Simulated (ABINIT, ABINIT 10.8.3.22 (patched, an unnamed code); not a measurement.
## AlAs (F-43m): bands and cutoff in G0W0 with ABINIT

Wanted: a converged G0W0 gap of AlAs (F-43m), or an estimate of the limit.

Program: ABINIT 10.8.3.22 (patched build). Level of theory: LDA and many-body steps on it, plane waves. Results are calculated unless marked as measured.

**1. Starting point**

It takes space group F-43m (No. 216, cubic). Conventional cell: a = 5.661 Å, b = 5.661 Å, c = 5.661 Å, α = 90.00°, β = 90.00°, γ = 90.00°. Nearest to Al lie 4 As at 2.45 Å. As has 4 Al at 2.45 Å nearest. Farther neighbours are not listed.

The cell and positions come from the Crystallography Open Database and are kept as given unless a step says otherwise.

**2. Empty states on the mesh, 4×4×4 mesh, 90 bands**

This step: ABINIT 10.8.3.22 (patched build); DFT, LDA, plane waves, norm-conserving pseudopotentials.

The sums over transitions need many empty states on a uniform mesh; this step solves for them.

run.abi

```
acell 3*1.0 Angstrom
rprim 
  0.000000000000 2.830400000000 2.830400000000
  2.830400000000 0.000000000000 2.830400000000
  2.830400000000 2.830400000000 -0.000000000000
ntypat 2
znucl 13 33
natom 2
typat 1 2
xred 
  0.000000000000 0.000000000000 0.000000000000
  0.250000000000 0.250000000000 0.250000000000
pp_dirpath "pseudos"
pseudos "Al.upf, As.upf"
ecut 34
ngkpt 4 4 4
nshiftk 1
shiftk 0 0 0
kptopt 1
chksymbreak 0
iscf -2
irdden 1
istwfk *1
nband 90
nbdbuf 8
tolwfr 1e-09
nstep 60
prtvol 0
indata_prefix "in"
outdata_prefix "out"
tmpdata_prefix "tmp"
```

The run is started by

```sh
$ abinit run.abi > log
```

Numbers of over 12 decimals in the logs are rounded to 6 here.

The log of the run:

```text
.Version 10.8.3.22 of ABINIT. v10.8.2 released Aug 2026.

 Symmetries : space group F-4 3 m (#216); Bravais cF (face-center cubic)
[... echo of the input left out ...]
== DATASET  1 ==================================================================
-   mpi_nproc: 1, omp_nthreads: -1 (-1 if OMP is not activated)

--- !DatasetInfo
iteration_state: {dtset: 1, }
dimensions: {natom: 2, nkpt: 8, mband: 90, nsppol: 1, nspinor: 1, nspden: 1, mpw: 2914, }
cutoff_energies: {ecut:  34.0, pawecutdg:  -1.0, }
[...]
2.61986    2.75124    2.75124    2.75124    2.75196    2.75196    2.90838    2.90838
   2.90838    2.98024    2.98024    2.98024    2.99050    2.99050    3.04423    3.04423
   3.04426    3.06113
 prteigrs : prtvol=0 or 1, do not print more k-points.

== END DATASET(S) ==============================================================
================================================================================

 -outvars: echo values of variables after computation  --------
            nband          90
             nkpt           8
          spgroup         216
 [... the other variables as echoed above ...]

 Calculation completed.
```

Elapsed: 38 s, on 1 MPI rank of Arm Neoverse V2, shared host; peak memory 0.09 GiB.

Numbers from this step:

- gap: 1.351 eV
- k of the valence top: 0, 0, 0
- k of the conduction bottom: 0.5, 0.5, 0
- least direct gap: 1.835 eV
- k points computed: 8
- lowest point of the top converged band, above the valence top: 70.1548 eV

On this mesh the gap is 1.351 eV.

The density comes from a self-consistent run that is not shown.

**3. Screening, 4×4×4 mesh, 18 bands, screening to 62.6 eV**

The RPA dielectric matrix is built and inverted for each q.

This step: RPA screening on LDA, plane waves, norm-conserving pseudopotentials.

Changes to run.abi since step 2:

```diff
@@ -20,10 +20,11 @@
 chksymbreak 0
-iscf -2
-irdden 1
 istwfk *1
-nband 90
-nbdbuf 8
-tolwfr 1e-09
-nstep 60
-prtvol 0
+occopt 1
+irdwfk 1
+optdriver 3
+nband 18
+ecuteps 2.3
+inclvkb 2
+awtr 1
+symchi 1
 indata_prefix "in"
```

The run is started by

```sh
$ abinit run.abi > log
```

The log of the run:

```text
.Version 10.8.3.22 of ABINIT. v10.8.2 released Aug 2026.

 Symmetries : space group F-4 3 m (#216); Bravais cF (face-center cubic)
[... echo of the input left out ...]
== DATASET  1 ==================================================================
-   mpi_nproc: 1, omp_nthreads: -1 (-1 if OMP is not activated)

--- !DatasetInfo
iteration_state: {dtset: 1, }
dimensions: {natom: 2, nkpt: 8, mband: 18, nsppol: 1, nspinor: 1, nspden: 1, mpw: 2914, }
cutoff_energies: {ecut:  34.0, pawecutdg:  -1.0, }
electrons: {nelect:   1.80000000E+01, charge:   0.00000000E+00, occopt:   1.00000000E+00, tsmear:   1.00000000E-02, }

 SCREENING: Calculation of the susceptibility and dielectric matrices

 Based on a program developped by R.W. Godby, V. Olevano, G. Onida, and L. Reining.
 Incorporated in ABINIT by V. Olevano, G.-M. Rignanese, and M. Torrent.
.Using double precision arithmetic ; gwpc =  8

[... cell and pseudopotentials left out ...]
--------------------------------------------------------------------------------

 ==== K-mesh for the wavefunctions ====
 Number of points in the irreducible wedge :     8
[... list of points left out ...]
 Together with 24 symmetry operations and time-reversal symmetry
 yields    64 points in the full Brillouin Zone.

 ==== Q-mesh for the screening function ====
 Number of points in the irreducible wedge :     8
[... list of points left out ...]
 Together with 24 symmetry operations and time-reversal symmetry
 yields    64 points in the full Brillouin Zone.

 setmesh: FFT mesh size selected  =    25x   25x   25
          total number of points  =        15625

 vcoul_init : cutoff-mode = AUXILIARY_FUNCTION
 q-points for optical limit:   1
     1)      0.000010    0.000020    0.000030

- screening: taking advantage of time-reversal symmetry
- Maximum band index for partially occupied states nbvw = 9
- Remaining bands to be divided among processors   nbcw = 9
- Number of bands treated by each node ~9

 Number of electrons calculated from density =   18.0000; Expected =   18.0000
 average of density, n =  0.058817
 r_s =    1.5952
 omega_plasma =   23.3941 [eV]

 calculating chi0 at frequencies [eV] :
  1    0.000000E+00    0.000000E+00
  2    0.000000E+00    2.339413E+01

--------------------------------------------------------------------------------
  q-point number  1        q = ( 0.000000, 0.000000, 0.000000) [r.l.u.]
--------------------------------------------------------------------------------
[... chi0 elements left out ...]
 For q-point:  0.000010 0.000020 0.000030
  dielectric constant =  15.5542
  dielectric constant without local fields =  17.5015

  Average fulfillment of the sum rule on Im[epsilon] for q-point    1 :     13.84  [%]
[... wings left out ...]
  q-point number  2        q = ( 0.250000, 0.000000, 0.000000) [r.l.u.]
--------------------------------------------------------------------------------
[... chi0 elements left out ...]
  Average fulfillment of the sum rule on Im[epsilon] for q-point    2 :     36.36  [%]

 [... 6 further q-points ...]
```

The job ended after 4.1 s (1 MPI rank; peak memory 0.14 GiB).

This step gave:

```yaml
eps_infinity_with_local_fields_on_this_mesh_along_the_program_s_q_direction: 15.55
the_same_without_local_fields: 17.50
plasma_frequency: 23.39 eV
plane_waves_in_the_screening_matrix: 59
```

Local fields lower ε∞ by 11 %. On a Γ-centred mesh this coarse the value itself is usually too large, while a short band sum pulls it down.

**4. 18 bands, 62.6 eV**

The self-energy is evaluated for the states that the input lists, and the levels follow from it, in one-shot runs by the linearised quasiparticle equation.

This step: G0W0 on LDA, plane waves, norm-conserving pseudopotentials.

Changes to run.abi since step 3:

```diff
@@ -23,8 +23,17 @@
 irdwfk 1
-optdriver 3
+optdriver 4
 nband 18
+gwcalctyp 0
+ecutsigx 34
+symsigma 1
+nkptgw 2
+kptgw 
+  0.0000000000 0.0000000000 0.0000000000
+  0.5000000000 0.5000000000 0.0000000000
+bdgw 
+  7 13
+  8 11
 ecuteps 2.3
-inclvkb 2
-awtr 1
-symchi 1
+irdscr 1
+ppmodel 1
 indata_prefix "in"
```

The run is started by

```sh
$ abinit run.abi > log
```

The log of the run:

```text
.Version 10.8.3.22 of ABINIT. v10.8.2 released Aug 2026.

 Symmetries : space group F-4 3 m (#216); Bravais cF (face-center cubic)
[... echo of the input left out ...]
== DATASET  1 ==================================================================
-   mpi_nproc: 1, omp_nthreads: -1 (-1 if OMP is not activated)

--- !DatasetInfo
iteration_state: {dtset: 1, }
dimensions: {natom: 2, nkpt: 8, mband: 18, nsppol: 1, nspinor: 1, nspden: 1, mpw: 2914, }
cutoff_energies: {ecut:  34.0, pawecutdg:  -1.0, }
electrons: {nelect:   1.80000000E+01, charge:   0.00000000E+00, occopt:   1.00000000E+00, tsmear:   1.00000000E-02, }

 SIGMA: Calculation of the GW corrections

 Based on a program developped by R.W. Godby, V. Olevano, G. Onida, and L. Reining.
 Incorporated in ABINIT by V. Olevano, G.-M. Rignanese, and M. Torrent.
.Using double precision arithmetic ; gwpc =  8

[... cell and pseudopotentials left out ...]
--------------------------------------------------------------------------------

 ==== K-mesh for the wavefunctions ====
 Number of points in the irreducible wedge :     8
[... list of points left out ...]
 Together with 24 symmetry operations and time-reversal symmetry
 yields    64 points in the full Brillouin Zone.

 ==== Q-mesh for screening function ====
 Number of points in the irreducible wedge :     8
[... list of points left out ...]
 Together with 24 symmetry operations and time-reversal symmetry
 yields    64 points in the full Brillouin Zone.

 vcoul_init : cutoff-mode = AUXILIARY_FUNCTION
 q-points for optical limit:   1
     1)      0.000010    0.000020    0.000030
 setmesh: FFT mesh size selected  =    40x   40x   40
          total number of points  =        64000

 Number of electrons calculated from density =   18.0000; Expected =   18.0000
 average of density, n =  0.058817
 r_s =    1.5952
 omega_plasma =   23.3941 [eV]

 === KS Band Gaps ===
  >>>> For spin  1
   Minimum direct gap =   1.8347 [eV], located at k-point      :   0.0000  0.0000  0.0000
   Fundamental gap    =   1.3509 [eV], Top of valence bands at :   0.0000  0.0000  0.0000
                                       Bottom of conduction at :   0.5000  0.5000  0.0000
 SIGMA fundamental parameters:
 PLASMON POLE MODEL  1
 number of plane-waves for SigmaX                 2891
 number of plane-waves for SigmaC and W             59
 number of plane-waves for wavefunctions          2891
 number of bands                                    18
 number of independent spin polarizations            1
 number of spinorial components                      1
 number of k-points in IBZ                           8
 number of q-points in IBZ                           8
 number of symmetry operations                      24
 number of k-points in BZ                           64
 number of q-points in BZ                           64
 number of frequencies for dSigma/dE                 9
 frequency step for dSigma/dE [eV]                0.25
 number of omega for Sigma on real axis              0
 max omega for Sigma on real axis  [eV]           0.00
 zcut for avoiding poles [eV]                     0.10

 EPSILON^-1 parameters (SCR file):
 dimension of the eps^-1 matrix on file             59
 dimension of the eps^-1 matrix used                59
 number of plane-waves for wavefunctions          2891
 number of bands                                    18
 number of q-points in IBZ                           8
 number of frequencies                               2
 number of real frequencies                          1
 number of imag frequencies                          1

 matrix elements of self-energy operator (all in [eV])

 Perturbative Calculation

--- !SelfEnergy_ee
iteration_state: {dtset: 1, }
kpoint     : [   0.000,    0.000,    0.000, ]
spin       : 1
KS_gap     :    1.835
QP_gap     :    2.931
Delta_QP_KS:    1.097
data: !SigmaeeData |
     Band     E0 <VxcDFT>   SigX SigC(E0)      Z dSigC/dE  Sig(E)    E-E0       E
        7   3.709 -12.770 -15.317   2.585   0.795  -0.258 -12.740   0.030   3.739
        8   3.709 -12.770 -15.317   2.585   0.795  -0.258 -12.740   0.030   3.739
        9   3.709 -12.770 -15.317   2.585   0.795  -0.258 -12.740   0.030   3.739
       10   5.544 -11.842  -7.656  -2.780   0.801  -0.248 -10.715   1.127   6.670
       11   7.973  -9.499  -4.835  -3.122   0.796  -0.256  -8.271   1.228   9.201
       12   7.973  -9.499  -4.835  -3.122   0.796  -0.256  -8.271   1.228   9.201
       13   7.973  -9.499  -4.835  -3.122   0.796  -0.256  -8.271   1.228   9.201

--- !SelfEnergy_ee
iteration_state: {dtset: 1, }
kpoint     : [   0.500,    0.500,    0.000, ]
spin       : 1
KS_gap     :    3.523
QP_gap     :    4.592
Delta_QP_KS:    1.068
data: !SigmaeeData |
     Band     E0 <VxcDFT>   SigX SigC(E0)      Z dSigC/dE  Sig(E)    E-E0       E
        8   1.536 -11.442 -14.619   2.961   0.776  -0.288 -11.609  -0.168   1.369
        9   1.536 -11.442 -14.619   2.961   0.776  -0.288 -11.609  -0.168   1.369
       10   5.060  -8.534  -4.576  -2.844   0.809  -0.236  -7.633   0.901   5.961
       11   5.922  -9.156  -5.076  -2.745   0.808  -0.237  -8.076   1.079   7.001

== END DATASET(S) ==============================================================
================================================================================

 -outvars: echo values of variables after computation  --------
           etotal      0.0000000000E+00
            nband          18
             nkpt           8
          spgroup         216
 [... the other variables as echoed above ...]

 Calculation completed.
```

It took 2.7 s on 1 MPI rank; peak memory 0.17 GiB.

This step gave:

```yaml
g0w0_gap_on_the_points_computed: 2.222 eV
starting_gap_on_the_mesh: 1.351 eV
k_of_the_valence_top: 0, 0, 0
k_of_the_conduction_bottom: 0.5, 0.5, 0
z_at_the_valence_top: 0.795
z_at_the_conduction_bottom: 0.809
least_direct_g0w0_gap_on_the_computed_points: 2.931 eV
```

The gap on the mesh goes from 1.35 eV to 2.22 eV, a correction of +0.87 eV.

**5. Screening, 4×4×4 mesh, 39 bands, screening to 114.3 eV**

This step: RPA screening on LDA, plane waves, norm-conserving pseudopotentials.

Changes to run.abi since step 4:

```diff
@@ -23,17 +23,8 @@
 irdwfk 1
-optdriver 4
-nband 18
-gwcalctyp 0
-ecutsigx 34
-symsigma 1
-nkptgw 2
-kptgw 
-  0.0000000000 0.0000000000 0.0000000000
-  0.5000000000 0.5000000000 0.0000000000
-bdgw 
-  7 13
-  8 11
-ecuteps 2.3
-irdscr 1
-ppmodel 1
+optdriver 3
+nband 39
+ecuteps 4.2
+inclvkb 2
+awtr 1
+symchi 1
 indata_prefix "in"
```

The run is started by

```sh
$ abinit run.abi > log
```

The log of the run:

```text
.Version 10.8.3.22 of ABINIT. v10.8.2 released Aug 2026.

 Symmetries : space group F-4 3 m (#216); Bravais cF (face-center cubic)
[... echo of the input left out ...]
== DATASET  1 ==================================================================
-   mpi_nproc: 1, omp_nthreads: -1 (-1 if OMP is not activated)

--- !DatasetInfo
iteration_state: {dtset: 1, }
dimensions: {natom: 2, nkpt: 8, mband: 39, nsppol: 1, nspinor: 1, nspden: 1, mpw: 2914, }
cutoff_energies: {ecut:  34.0, pawecutdg:  -1.0, }
electrons: {nelect:   1.80000000E+01, charge:   0.00000000E+00, occopt:   1.00000000E+00, tsmear:   1.00000000E-02, }

 SCREENING: Calculation of the susceptibility and dielectric matrices

 Based on a program developped by R.W. Godby, V. Olevano, G. Onida, and L. Reining.
 Incorporated in ABINIT by V. Olevano, G.-M. Rignanese, and M. Torrent.
.Using double precision arithmetic ; gwpc =  8

[... cell and pseudopotentials left out ...]
--------------------------------------------------------------------------------

 ==== K-mesh for the wavefunctions ====
 Number of points in the irreducible wedge :     8
[... list of points left out ...]
 Together with 24 symmetry operations and time-reversal symmetry
 yields    64 points in the full Brillouin Zone.

 ==== Q-mesh for the screening function ====
 Number of points in the irreducible wedge :     8
[... list of points left out ...]
 Together with 24 symmetry operations and time-reversal symmetry
 yields    64 points in the full Brillouin Zone.

 setmesh: FFT mesh size selected  =    27x   27x   27
          total number of points  =        19683

 vcoul_init : cutoff-mode = AUXILIARY_FUNCTION
 q-points for optical limit:   1
     1)      0.000010    0.000020    0.000030

- screening: taking advantage of time-reversal symmetry
- Maximum band index for partially occupied states nbvw = 9
- Remaining bands to be divided among processors   nbcw = 30
- Number of bands treated by each node ~30

 Number of electrons calculated from density =   18.0000; Expected =   18.0000
 average of density, n =  0.058817
 r_s =    1.5952
 omega_plasma =   23.3941 [eV]

 calculating chi0 at frequencies [eV] :
  1    0.000000E+00    0.000000E+00
  2    0.000000E+00    2.339413E+01

--------------------------------------------------------------------------------
  q-point number  1        q = ( 0.000000, 0.000000, 0.000000) [r.l.u.]
--------------------------------------------------------------------------------
[... chi0 elements left out ...]
 For q-point:  0.000010 0.000020 0.000030
  dielectric constant =  15.6257
  dielectric constant without local fields =  17.5351

  Average fulfillment of the sum rule on Im[epsilon] for q-point    1 :     37.81  [%]
[... wings left out ...]
  q-point number  2        q = ( 0.250000, 0.000000, 0.000000) [r.l.u.]
--------------------------------------------------------------------------------
[... chi0 elements left out ...]
  Average fulfillment of the sum rule on Im[epsilon] for q-point    2 :     48.57  [%]

 [... 6 further q-points ...]
```

Wall time 13 s (1 MPI rank); peak memory 0.17 GiB.

Numbers from this step:

```
ε∞ with local fields, on this mesh, along the program's q direction : 15.63
the same without local fields                                       : 17.54
plasma frequency                                                    : 23.39 eV
plane waves in the screening matrix                                 : 137
```

[end of part 1 of 2]

[Paths, hosts, dates, memory and timing lines, banners, echoed tables and standing remarks are left out of the program output.]

[Logs are printed without paths, hosts, clocks, repeated set-up lines and the standing remarks that a program may print on its own settings, such as how far it seeks lower states.]

[Runs of the session that timed out or met a known fault of the program may be left out.]

[Hosts, paths, dates, database ids (printed as entryN), source tags and the programs' standing remarks are cut or masked in the printed files.]

[G0W0 gaps are taken among the corrected bands and points alone; a level outside them can change the order at an edge.]

[Where the unnamed code stands beside ABINIT at settings called matched, ABINIT's density can come from a denser mesh and the files from another edition; pairs whose starting gaps differed by over 0.03 eV were left out, so agreement reads better than it is.]
